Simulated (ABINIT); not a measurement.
# BaLiF3 (Pm-3m): changed settings of a GW run in ABINIT, part 2 of 2

A base run on BaLiF3 (Pm-3m), then changed inputs.

ABINIT 10.8.3.22 (patched build); LDA and many-body steps on it, plane waves. Known limits of the many-body steps: not at the basis limit; no spin-orbit coupling; coarse k mesh.

So far. Step 2 (Screening, 2×2×2 mesh, 38 bands, screening to 87.1 eV): Local fields lower ε∞ by 7 %. On a Γ-centred mesh this coarse the value itself is usually too large, while a short band sum pulls it down. Step 3 (Base): The gap on the mesh goes from 6.55 eV to 10.47 eV, a correction of +3.92 eV.

### 6. Smaller part of the screening matrix

Level of this step: G0W0 on LDA, plane waves, norm-conserving pseudopotentials (ABINIT).

run.abi

```
acell 3*1.0 Angstrom
rprim 
  3.988581640000 0.000000000000 0.000000000000
  0.000000000000 3.988581640000 0.000000000000
  0.000000000000 0.000000000000 3.988581640000
ntypat 3
znucl 56 3 9
natom 5
typat 1 2 3 3 3
xred 
  0.000000000000 0.000000000000 0.000000000000
  0.500000000000 0.500000000000 0.500000000000
  0.000000000000 0.500000000000 0.500000000000
  0.500000000000 0.500000000000 0.000000000000
  0.500000000000 0.000000000000 0.500000000000
pp_dirpath "pseudos"
pseudos "Ba.upf, Li.upf, F.upf"
ecut 36
ngkpt 2 2 2
nshiftk 1
shiftk 0 0 0
kptopt 1
chksymbreak 0
istwfk *1
occopt 1
irdwfk 1
optdriver 4
nband 38
gwcalctyp 0
ecutsigx 36
symsigma 1
nkptgw 1
kptgw 
  0.0000000000 0.0000000000 0.0000000000
bdgw 
  15 19
ecuteps 0.8
irdscr 1
ppmodel 1
indata_prefix "in"
outdata_prefix "out"
tmpdata_prefix "tmp"
```

Launch:

```
abinit run.abi > log
```

Log:

```text
.Version 10.8.3.22 of ABINIT. v10.8.2 released Aug 2026.

 Symmetries : space group Pm -3 m (#221); Bravais cP (primitive cubic)
[... echo of the input left out ...]
== DATASET  1 ==================================================================
-   mpi_nproc: 1, omp_nthreads: -1 (-1 if OMP is not activated)

--- !DatasetInfo
iteration_state: {dtset: 1, }
dimensions: {natom: 5, nkpt: 4, mband: 38, nsppol: 1, nspinor: 1, nspden: 1, mpw: 4468, }
cutoff_energies: {ecut:  36.0, pawecutdg:  -1.0, }
electrons: {nelect:   3.40000000E+01, charge:   0.00000000E+00, occopt:   1.00000000E+00, tsmear:   1.00000000E-02, }

 SIGMA: Calculation of the GW corrections

 Based on a program developped by R.W. Godby, V. Olevano, G. Onida, and L. Reining.
 Incorporated in ABINIT by V. Olevano, G.-M. Rignanese, and M. Torrent.
.Using double precision arithmetic ; gwpc =  8

[... cell and pseudopotentials left out ...]
--------------------------------------------------------------------------------

 ==== K-mesh for the wavefunctions ====
 Number of points in the irreducible wedge :     4
[... list of points left out ...]
 Together with 48 symmetry operations and time-reversal symmetry
 yields     8 points in the full Brillouin Zone.

 ==== Q-mesh for screening function ====
 Number of points in the irreducible wedge :     4
[... list of points left out ...]
 Together with 48 symmetry operations and time-reversal symmetry
 yields     8 points in the full Brillouin Zone.

 vcoul_init : cutoff-mode = AUXILIARY_FUNCTION
 q-points for optical limit:   1
     1)      0.000010    0.000020    0.000030
 setmesh: FFT mesh size selected  =    45x   45x   45
          total number of points  =        91125

 Number of electrons calculated from density =   34.0000; Expected =   34.0000
[...]
number of q-points in IBZ                           4
 number of symmetry operations                      48
 number of k-points in BZ                            8
 number of q-points in BZ                            8
 number of frequencies for dSigma/dE                 9
 frequency step for dSigma/dE [eV]                0.25
 number of omega for Sigma on real axis              0
 max omega for Sigma on real axis  [eV]           0.00
 zcut for avoiding poles [eV]                     0.10

 EPSILON^-1 parameters (SCR file):
 dimension of the eps^-1 matrix on file            123
 dimension of the eps^-1 matrix used                19
 number of plane-waves for wavefunctions          4385
 number of bands                                    38
 number of q-points in IBZ                           4
 number of frequencies                               2
 number of real frequencies                          1
 number of imag frequencies                          1

 matrix elements of self-energy operator (all in [eV])

 Perturbative Calculation

--- !SelfEnergy_ee
iteration_state: {dtset: 1, }
kpoint     : [   0.000,    0.000,    0.000, ]
spin       : 1
KS_gap     :    6.550
QP_gap     :   12.151
Delta_QP_KS:    5.601
data: !SigmaeeData |
     Band     E0 <VxcDFT>   SigX SigC(E0)      Z dSigC/dE  Sig(E)    E-E0       E
       15   1.789 -22.500 -29.824   3.509   0.865  -0.157 -25.799  -3.299  -1.510
       16   1.789 -22.500 -29.824   3.509   0.865  -0.157 -25.799  -3.299  -1.510
       17   1.789 -22.500 -29.824   3.509   0.865  -0.157 -25.799  -3.299  -1.510
       18   8.340 -10.222  -4.967  -2.666   0.889  -0.125  -7.921   2.301  10.641
       19   8.340 -10.222  -4.967  -2.666   0.889  -0.125  -7.921   2.301  10.641

== END DATASET(S) ==============================================================
================================================================================

 -outvars: echo values of variables after computation  --------
           etotal      0.0000000000E+00
            nband          38
             nkpt           4
          spgroup         221
 [... the other variables as echoed above ...]

 Calculation completed.
```

The job ended after 2.7 s (1 MPI rank of Arm Neoverse V2, shared host; peak memory 0.21 GiB).

This step gave:

```
G0W0 gap on the points computed              : 12.15 eV
starting gap on the mesh                     : 6.550 eV
k of the valence top                         : 0, 0, 0
k of the conduction bottom                   : 0, 0, 0
Z at the valence top                         : 0.865
Z at the conduction bottom                   : 0.889
least direct G0W0 gap on the computed points : 12.15 eV
```

### 7. Broadening of the poles

run.abi, as its differences from that of step 6:

```diff
@@ -36,5 +36,6 @@
   15 19
-ecuteps 0.8
+ecuteps 3.2
 irdscr 1
 ppmodel 1
+zcut 0.01 eV
 indata_prefix "in"
```

Launch:

```
abinit run.abi > log
```

Log:

```text
.Version 10.8.3.22 of ABINIT. v10.8.2 released Aug 2026.

 Symmetries : space group Pm -3 m (#221); Bravais cP (primitive cubic)
[... echo of the input left out ...]
== DATASET  1 ==================================================================
-   mpi_nproc: 1, omp_nthreads: -1 (-1 if OMP is not activated)

--- !DatasetInfo
iteration_state: {dtset: 1, }
dimensions: {natom: 5, nkpt: 4, mband: 38, nsppol: 1, nspinor: 1, nspden: 1, mpw: 4468, }
cutoff_energies: {ecut:  36.0, pawecutdg:  -1.0, }
[...]
17   1.789 -22.500 -29.824   5.368   0.802  -0.246 -24.069  -1.570   0.220
       18   8.340 -10.222  -4.967  -2.590   0.883  -0.132  -7.868   2.355  10.694
       19   8.340 -10.222  -4.967  -2.590   0.883  -0.132  -7.868   2.355  10.694

== END DATASET(S) ==============================================================
================================================================================

 -outvars: echo values of variables after computation  --------
           etotal      0.0000000000E+00
            nband          38
             nkpt           4
          spgroup         221
 [... the other variables as echoed above ...]

 Calculation completed.
```

Elapsed: 3.1 s, on 1 MPI rank; peak memory 0.22 GiB.

This step gave:

| Property | Result |
| --- | --- |
| G0W0 gap on the points computed | 10.47 eV |
| starting gap on the mesh | 6.550 eV |
| k of the valence top | 0, 0, 0 |
| k of the conduction bottom | 0, 0, 0 |
| least direct G0W0 gap on the computed points | 10.47 eV |

Against G0W0 in ABINIT (2×2×2 mesh, 38 bands, screening to 87.1 eV, Godby-Needs plasmon pole), the gap moves by +0.000 eV.

### 8. Point off the mesh

run.abi, as its differences from that of step 7:

```diff
@@ -33,5 +33,5 @@
 kptgw 
-  0.0000000000 0.0000000000 0.0000000000
+  0.137 0.291 0
 bdgw 
-  15 19
+  17 18
 ecuteps 3.2
@@ -39,3 +39,2 @@
 ppmodel 1
-zcut 0.01 eV
 indata_prefix "in"
```

Launch:

```
abinit run.abi > log
```

Log:

```text
.Version 10.8.3.22 of ABINIT. v10.8.2 released Aug 2026.

 Symmetries : space group Pm -3 m (#221); Bravais cP (primitive cubic)
================================================================================
 Values of the parameters that define the memory need of the present run
     intxc =       0    ionmov =       0      iscf =       7    lmnmax =       6
     lnmax =       6     mgfft =      45  mpssoang =       3    mqgrid =    3001
     natom =       5  nloc_mem =       1    nspden =       1   nspinor =       1
    nsppol =       1      nsym =      48    n1xccc =    2501    ntypat =       3
    occopt =       1   xclevel =       1
-    mband =          38        mffmem =           1         mkmem =           4
       mpw =        4468          nfft =       91125          nkpt =           4
================================================================================
  Rough estimation (10% accuracy) of disk space for files :
================================================================================

--------------------------------------------------------------------------------
------------- Echo of variables that govern the present computation ------------
--------------------------------------------------------------------------------
 -outvars: echo values of preprocessed input variables --------
            acell      1.8897261259E+00  1.8897261259E+00  1.8897261259E+00 Bohr

             bdgw          17      18
      chksymbreak           0
             ecut      3.60000000E+01 Hartree
          ecuteps      3.20000000E+00 Hartree
         ecutsigx      3.60000000E+01 Hartree
          ecutwfn      3.60000000E+01 Hartree
-          fftalg         112
           irdscr           1
           irdwfk           1

              ixc       -1012
[...]
- 56.00000  10.00000  180309                  znucl, zion, pspdat
12 -1012 2 -1 1912                            pspcod,pspxc,lmax,lloc,mmax
     nproj     2     2     2
  pspatm : epsatm=   25.95172157
         --- l  ekb(1:nproj) -->
[...]
pspatm: atomic psp has been read  and splines computed

- Li Generated using ONCVPSP code by D. R. Hamann
-  3.00000   3.00000  180309                  znucl, zion, pspdat
12 -1012 1 -1 1944                            pspcod,pspxc,lmax,lloc,mmax
     nproj     2     2     0
  pspatm : epsatm=    2.61415252
         --- l  ekb(1:nproj) -->
[...]
pspatm: atomic psp has been read  and splines computed

- F Generated using ONCVPSP code by D. R. Hamann
-  9.00000   7.00000  201202                  znucl, zion, pspdat
12 -1012 2 -1 824                             pspcod,pspxc,lmax,lloc,mmax
     nproj     2     2     1
  pspatm : epsatm=    4.94580260
         --- l  ekb(1:nproj) -->
             0    6.487052    1.061847
             1   -4.029087   -1.312559
             2   -2.364936
 pspatm: atomic psp has been read  and splines computed

   1.47571158E+03                                ecore*ucvol(ha*bohr**3)
--------------------------------------------------------------------------------

 ==== K-mesh for the wavefunctions ====
 Number of points in the irreducible wedge :     4
 Reduced coordinates and weights :

     1)     0.00000000E+00  0.00000000E+00  0.00000000E+00       0.12500
     2)     5.00000000E-01  0.00000000E+00  0.00000000E+00       0.37500
     3)     5.00000000E-01  5.00000000E-01  0.00000000E+00       0.37500
     4)     5.00000000E-01  5.00000000E-01  5.00000000E-01       0.12500

 Together with 48 symmetry operations and time-reversal symmetry
 yields     8 points in the full Brillouin Zone.

--- !ERROR
message: |
    k-point [ 1.3700E-01,  2.9100E-01,  0.0000E+00]  not in the list of k points treated in the preparatory SCF run.
     Change kptgw, or shiftk of previous run.

--- from the log ---
k-point [ 1.3700E-01,  2.9100E-01,  0.0000E+00]  not in the list of k points treated in the preparatory SCF run.
     Change kptgw, or shiftk of previous run.
```

Elapsed: 1.7 s, on 1 MPI rank; peak memory 0.05 GiB.

The run stopped with an error after 1.7 s.

The program's words: k-point [ 1.3700E-01,  2.9100E-01,  0.0000E+00]  not in the list of k points treated in the preparatory SCF run. Change kptgw, or shiftk of previous run.

The fault put into this input: point off the mesh.

### 9. Another k mesh than the file's

run.abi, as its differences from that of step 8:

```diff
@@ -18,3 +18,3 @@
 ecut 36
-ngkpt 2 2 2
+ngkpt 3 3 3
 nshiftk 1
@@ -33,5 +33,5 @@
 kptgw 
-  0.137 0.291 0
+  0.0000000000 0.0000000000 0.0000000000
 bdgw 
-  17 18
+  15 19
 ecuteps 3.2
```

Launch:

```
abinit run.abi > log
```

Log:

```text
.Version 10.8.3.22 of ABINIT. v10.8.2 released Aug 2026.

 Symmetries : space group Pm -3 m (#221); Bravais cP (primitive cubic)
================================================================================
 Values of the parameters that define the memory need of the present run
     intxc =       0    ionmov =       0      iscf =       7    lmnmax =       6
     lnmax =       6     mgfft =      45  mpssoang =       3    mqgrid =    3001
     natom =       5  nloc_mem =       1    nspden =       1   nspinor =       1
    nsppol =       1      nsym =      48    n1xccc =    2501    ntypat =       3
    occopt =       1   xclevel =       1
-    mband =          38        mffmem =           1         mkmem =           4
       mpw =        4438          nfft =       91125          nkpt =           4
================================================================================
  Rough estimation (10% accuracy) of disk space for files :
================================================================================

--------------------------------------------------------------------------------
------------- Echo of variables that govern the present computation ------------
--------------------------------------------------------------------------------
 -outvars: echo values of preprocessed input variables --------
            acell      1.8897261259E+00  1.8897261259E+00  1.8897261259E+00 Bohr

             bdgw          15      19
      chksymbreak           0
             ecut      3.60000000E+01 Hartree
          ecuteps      3.20000000E+00 Hartree
         ecutsigx      3.60000000E+01 Hartree
          ecutwfn      3.60000000E+01 Hartree
-          fftalg         112
           irdscr           1
           irdwfk           1

              ixc       -1012
[...]
.Using double precision arithmetic ; gwpc =  8

 Real(R)+Recip(G) space primitive vectors, cartesian coordinates (Bohr,Bohr^-1):
 R(1)=  7.5373269  0.0000000  0.0000000  G(1)=  0.1326730  0.0000000  0.0000000
 R(2)=  0.0000000  7.5373269  0.0000000  G(2)=  0.0000000  0.1326730  0.0000000
 R(3)=  0.0000000  0.0000000  7.5373269  G(3)=  0.0000000  0.0000000  0.1326730
 Unit cell volume ucvol=  4.2820532E+02 bohr^3
 Angles (23,13,12)=  9.00000000E+01  9.00000000E+01  9.00000000E+01 degrees

--- Pseudopotential description ------------------------------------------------
- Ba Generated using ONCVPSP code by D. R. Hamann
- 56.00000  10.00000  180309                  znucl, zion, pspdat
12 -1012 2 -1 1912                            pspcod,pspxc,lmax,lloc,mmax
     nproj     2     2     2
  pspatm : epsatm=   25.95172157
         --- l  ekb(1:nproj) -->
[...]
pspatm: atomic psp has been read  and splines computed

- Li Generated using ONCVPSP code by D. R. Hamann
-  3.00000   3.00000  180309                  znucl, zion, pspdat
12 -1012 1 -1 1944                            pspcod,pspxc,lmax,lloc,mmax
     nproj     2     2     0
  pspatm : epsatm=    2.61415252
         --- l  ekb(1:nproj) -->
[...]
pspatm: atomic psp has been read  and splines computed

- F Generated using ONCVPSP code by D. R. Hamann
-  9.00000   7.00000  201202                  znucl, zion, pspdat
12 -1012 2 -1 824                             pspcod,pspxc,lmax,lloc,mmax
     nproj     2     2     1
  pspatm : epsatm=    4.94580260
         --- l  ekb(1:nproj) -->
             0    6.487052    1.061847
             1   -4.029087   -1.312559
             2   -2.364936
 pspatm: atomic psp has been read  and splines computed

   1.47571158E+03                                ecore*ucvol(ha*bohr**3)
--------------------------------------------------------------------------------

--- !ERROR
message: |
    hdr%kptrlatt_orig: [2, 0, 0, 0, 2, 0, 0, 0, 2]
    dtset%kptrlatt_orig: [3, 0, 0, 0, 3, 0, 0, 0, 3]

--- from the log ---
hdr%kptrlatt_orig: [2, 0, 0, 0, 2, 0, 0, 0, 2]
    dtset%kptrlatt_orig: [3, 0, 0, 0, 3, 0, 0, 0, 3]
```

It took 1.7 s on 1 MPI rank; peak memory 0.05 GiB.

The run stopped with an error after 1.7 s.

The program's words: hdr%kptrlatt_orig: [2, 0, 0, 0, 2, 0, 0, 0, 2] dtset%kptrlatt_orig: [3, 0, 0, 0, 3, 0, 0, 0, 3]

The fault put into this input: another k mesh than the file's.

### 10. Side by side

Times are wall times on 1 MPI rank of Arm Neoverse V2, shared host, good to a factor of about two. A run's time includes the screening step that it read.

```
                                 run   mesh  bands  screening cutoff (eV)  DFT gap (eV)  gap on the mesh (eV)  direct (eV)  ε∞ used   time
                                base  2×2×2     38                   87.1         6.550                10.474       10.474     2.64  9.4 s
                     exchange cutoff  2×2×2     38                   87.1         6.550                10.482       10.482     2.64  9.9 s
      fewer bands in the self-energy  2×2×2     23                   87.1         6.550                10.970       10.970     2.64  9.2 s
smaller part of the screening matrix  2×2×2     38                   21.8         6.550                12.151       12.151     2.64  8.9 s
             broadening of the poles  2×2×2     38                   87.1         6.550                10.474       10.474     2.64  9.3 s
```

### 11. Outcome

* base: 10.474 eV
* exchange cutoff: 10.482 eV
* fewer bands in the self-energy: 10.970 eV
* smaller part of the screening matrix: 12.151 eV
* broadening of the poles: 10.474 eV
* known limits: not at the basis limit; no spin-orbit coupling; coarse k mesh

What this shows: Exchange cutoff: +0.008 eV against base (keys changed: ecutsigx). Fewer bands in the self-energy: +0.496 eV against base (keys changed: nband). Smaller part of the screening matrix: +1.677 eV against base (keys changed: ecuteps). Broadening of the poles: no change against base (keys changed: zcut). Bands and cutoff are finite, so the gap is not at the basis limit. The miss can reach some tenths of an eV and take either sign; the mesh is an error of its own. In the G0W0 runs levels were corrected at 1 k point alone, so a gap called «on the mesh» is the least over those, and an edge elsewhere would be missed. The 2×2×2 mesh is coarse for this cell, which bears on the long-range parts of exchange and screening. This is the ideal cubic cell; many perovskites, halides above all, are cubic only on average, and local tilts or off-centring can widen the gap. The many-body steps are scalar-relativistic: spin-orbit coupling is not in them.

[Paths, hosts, dates, memory and timing lines, banners, echoed tables and standing remarks are left out of the program output.]

[Logs are printed without paths, hosts, clocks, repeated set-up lines and the standing remarks that a program may print on its own settings, such as how far it seeks lower states.]

[Runs of the session that timed out or met a known fault of the program may be left out.]

[Hosts, paths, dates, database ids (printed as entryN), source tags and the programs' standing remarks are cut or masked in the printed files.]

[G0W0 gaps are taken among the corrected bands and points alone; a level outside them can change the order at an edge.]

[Where the unnamed code stands beside ABINIT at settings called matched, ABINIT's density can come from a denser mesh and the files from another edition; pairs whose starting gaps differed by over 0.03 eV were left out, so agreement reads better than it is.]
